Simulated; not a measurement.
# V_F in CaF2 (Fm-3m): convergence with the plane-wave cutoff

Question: how much does the plane-wave cutoff change the (0/−1) level of V_F in CaF2 (Fm-3m), and what does each choice cost? Model: a cell of 48 host atoms with 1 F taken out.

Calculated with an electronic-structure code; plane-wave PAW DFT; relaxations with PBE, then single points with PBE, on supercells at fixed charge in a uniform background.

Most raw output is cut from this account.

### 1. Set-up

The cell holds 47 atoms: 16 Ca and 31 F. Its edges and angles: a = 9.547 Å, b = 9.547 Å, c = 9.547 Å, α = 109.5°, β = 109.5°, γ = 109.5°. It derives from CaF2 (space group Fm-3m). Nearest the centre at fractional (0.500, 0.250, 0.500): Ca15 at 2.39 Å, Ca9 at 2.39 Å, Ca6 at 2.39 Å, Ca10 at 2.39 Å, F42 at 2.76 Å, F40 at 2.76 Å, F37 at 2.76 Å, F36 at 2.76 Å. The cell carries charge −1.

The host's dielectric constants go in as inputs: 2.29 for the electrons alone, 9.61 with the ions, from a response run on this crystal (DFPT, PBEsol) at that run's own cell.

The cell's shortest repeat is 9.5 Å.

### 2. Relaxing both charge states, PBE

The study needs fixed structures, so each charge is relaxed once, at the zone centre alone, from small random displacements that break the symmetry of the site.

Input file qm1.relax/input.yaml:

```yaml
crystal:
  lattice:
    - [-5.51182421, 5.51182421, 5.51182421]
    - [5.51182421, -5.51182421, 5.51182421]
    - [5.51182421, 5.51182421, -5.51182421]
  atoms:
    - { symbol: Ca, position: [0.0, 0.0, 0.0] }
    - { symbol: Ca, position: [0.0, 0.25, 0.75] }
    - { symbol: Ca, position: [0.0, 0.5, 0.5] }
    - { symbol: Ca, position: [0.0, 0.75, 0.25] }
    - { symbol: Ca, position: [0.25, 0.0, 0.75] }
    - { symbol: Ca, position: [0.25, 0.25, 0.5] }
    - { symbol: Ca, position: [0.25, 0.5, 0.25] }
    - { symbol: Ca, position: [0.25, 0.75, 0.0] }
[... 36 atom lines left out ...]
    - { symbol: F, position: [0.75, 0.0, 0.0] }
    - { symbol: F, position: [0.75, 0.25, 0.75] }
    - { symbol: F, position: [0.75, 0.5, 0.5] }
    - { symbol: F, position: [0.75, 0.75, 0.25] }
  supercell: [1, 1, 1]
  defects: [{ vacancy: 25 }]
total_charge: -1
basis:
  ecutwfc: 420
  xc_grid: 2
hamiltonian:
  xc: pbe
  pseudopotentials: { kind: paw, paw: { folder: soft_1 } }
kpoints:
  mp_grid: { grid: [1, 1, 1] }
scf:
  occupations: { method: fixed }
  max_iter: 60
output:
  forces: true
  charged_corrections:
    epsilon: 2.29
    static_epsilon: 9.61
    defect_position: [0.5, 0.25, 0.5]
relax:
  f_tol: 0.02
  max_steps: 60
  random_displacement: { amplitude: 0.05, seed: 7657 }
checkpoint:
  write: "../qm1.relax.run"
  compress: false
  write_wavefunctions: true
  write_every: 100000
```

Started as:

```
$ dft run input.yaml --threads 8 --pin off --max-ram 17899MiB --backend cpu --events-out ev --progress --plain --runs-dir out
```

Run time: 7.2 s. Hardware: 8 threads of AMD EPYC 7B13 (Zen 3), shared host; peak memory 0.9 GiB; 45 s of CPU time.

The steps of the relaxation:

```tsv
step	energy less that of the first step (eV)	largest force component (eV/Å)
1	0.0000	0.4839
2	-0.3060	0.2475
3	-0.4049	0.0235
4	-0.4060	0.0019
```

The atoms that moved most (Å, from the sites as typed, ahead of the random displacement, the mean shift of all atoms taken out):

```tsv
atom	dx	dy	dz	length
F40	-0.054	0.000	0.001	0.054
F37	0.001	-0.054	0.001	0.054
F36	0.001	0.000	-0.054	0.054
F45	0.001	0.054	0.000	0.054
F46	0.000	0.000	0.053	0.053
F42	0.053	0.000	0.000	0.053
Ca10	0.028	0.028	-0.028	0.049
Ca9	0.028	-0.028	0.028	0.049
```

The atoms nearest to the centre after the run:

```tsv
atom	distance (Å)
Ca6	2.332
Ca10	2.338
Ca9	2.339
Ca15	2.343
F37	2.805
F36	2.806
F42	2.807
F40	2.811
F46	2.813
F45	2.814
```

```tsv
charge	moment set (μB)	steps	largest displacement (Å)	time
−1	0	4	0.05	7.2 s
0	1	4	0.05	13 s
```

The relaxation ends 8.6 meV an atom lower than the displaced start, with a largest force component of 0.0019 eV/Å.

### 3. First setting: 250 eV

Total energies converge slowly with the cutoff, but a level is a difference between cells with the same atoms, so much of the error should cancel. The host is run again at each cutoff. The single points sample one point at (¼, ¼, ¼).

Input file qm1.e250/input.yaml:

```yaml
crystal:
  checkpoint: "../qm1.relax.run"
  host: checkpoint
total_charge: -1
basis:
  ecutwfc: 250
  xc_grid: 2
hamiltonian:
  xc: pbe
  pseudopotentials: { kind: paw, paw: { folder: soft_1 } }
kpoints:
  mp_grid: { grid: [1, 1, 1], shift: [0.25, 0.25, 0.25] }
scf:
  occupations: { method: fixed }
  max_iter: 60
output:
  forces: true
  charged_corrections:
    epsilon: 2.29
    static_epsilon: 9.61
    defect_position: [0.5, 0.25, 0.5]
  eigenvalues: true
checkpoint:
  write: "../qm1.e250.run"
  compress: false
  write_wavefunctions: false
  write_every: 100000
```

Wall time 3.6 s (8 threads); peak memory 0.78 GiB.

Both charges and the host at this setting go to place-levels, which corrects for the image charge and aligns the potentials.

Input file levels.e250.yaml:

```yaml
host:
  run: host.e250.run
  levels_from: { run: edges.e250.run }
states: [qm1.e250.run, q0_M1.e250.run]
geometry_from:
  qm1.e250.run: qm1.relax.run
  q0_M1.e250.run: q0_M1.relax.run
```

Started as:

```
$ dft place-levels levels.e250.yaml -- --threads 8 --pin off --max-ram 17899MiB
```

Wall time 0.15 s (8 threads).

At this setting the gap is 7.184 eV and (0/−1) lies 6.877 eV above the valence top.

### 4. The other settings

In the defect's inputs only the studied keys change. The next input; the others follow the same pattern (350 eV, 420 eV, 500 eV, 600 eV and 750 eV):

qm1.e300/input.yaml, as its differences from qm1.e250/input.yaml of step 3:

```diff
@@ -5,3 +5,3 @@
 basis:
-  ecutwfc: 250
+  ecutwfc: 300
   xc_grid: 2
@@ -23,3 +23,3 @@
 checkpoint:
-  write: "../qm1.e250.run"
+  write: "../qm1.e300.run"
   compress: false
```

### 5. Result against cost

Times of the states on 8 threads of AMD EPYC 7B13 (Zen 3), shared host; the host is run again at each setting:

```tsv
plane-wave cutoff	gap (eV)	(0/−1) above the valence top (eV)	under the conduction bottom (eV)	level less that at 750 eV (meV)	time, both charge states	time, host and placing	peak memory of a state (GiB)
250 eV	7.184	6.877	0.307	78	10 s	3.6 s	1.1
300 eV	7.097	6.755	0.343	-45	12 s	3.8 s	1.3
350 eV	7.141	6.805	0.335	6	15 s	4.6 s	1.6
420 eV	7.138	6.800	0.338	0	17 s	4.4 s	2.0
500 eV	7.138	6.800	0.338	0	23 s	5.3 s	2.3
600 eV	7.137	6.800	0.337	0	29 s	6.3 s	2.9
750 eV	7.137	6.800	0.337	0	40 s	8.2 s	3.9
```

### 6. Results

| Quantity | Value |
| --- | --- |
| (0/minus 1) level, 250 eV | 6.88 eV |
| (0/minus 1) level, 300 eV | 6.75 eV |
| (0/minus 1) level, 350 eV | 6.81 eV |
| (0/minus 1) level, 420 eV | 6.80 eV |
| (0/minus 1) level, 500 eV | 6.80 eV |
| (0/minus 1) level, 600 eV | 6.80 eV |
| (0/minus 1) level, 750 eV | 6.80 eV |

What this shows: Over the settings in the table the level spans 0.123 eV; from 350 eV on, both the level and its depth under the conduction bottom lie within 0.02 eV of the reference (750 eV, 6.80 eV). The largest miss of the level above the valence top is 78 meV, with 250 eV. The total energy of the charged cell falls by 64.2 eV over the same range, so nearly all of the basis error cancels in the level. Cell and atoms were held and forces were not judged; the files' recommended cutoff is 420 eV. Only the charges −1 and 0 were run, each from one start, so (0/−1) need not be a change between stable states. The program calls the alignment of potentials doubtful in this cell, and the corrections (0.00 and 0.39 eV for the two states) enter the level by their difference, 0.39 eV: its value is uncertain, though the differences between settings are less so. What this leaves open: one k-point off the zone centre stands for the whole zone; PBE makes the gap too small and tends to spread out bound carriers; force components of up to 0.22 eV/Å remain in a run at the final settings.

[Logs are printed without paths, hosts, clocks, repeated set-up lines and the standing remarks that a program may print on its own settings, such as how far it seeks lower states.]

[Hosts, paths, dates, database ids (printed as entryN), source tags and the programs' standing remarks are cut or masked in the printed files.]

[Where a table of states has a column of steps, it counts the stored structures, which are thinned; the runs took as many ionic steps or more.]

[For some hosts the program warned that the k-mesh of the response run may be too coarse for force constants and the static dielectric constant; such warnings are not shown here.]
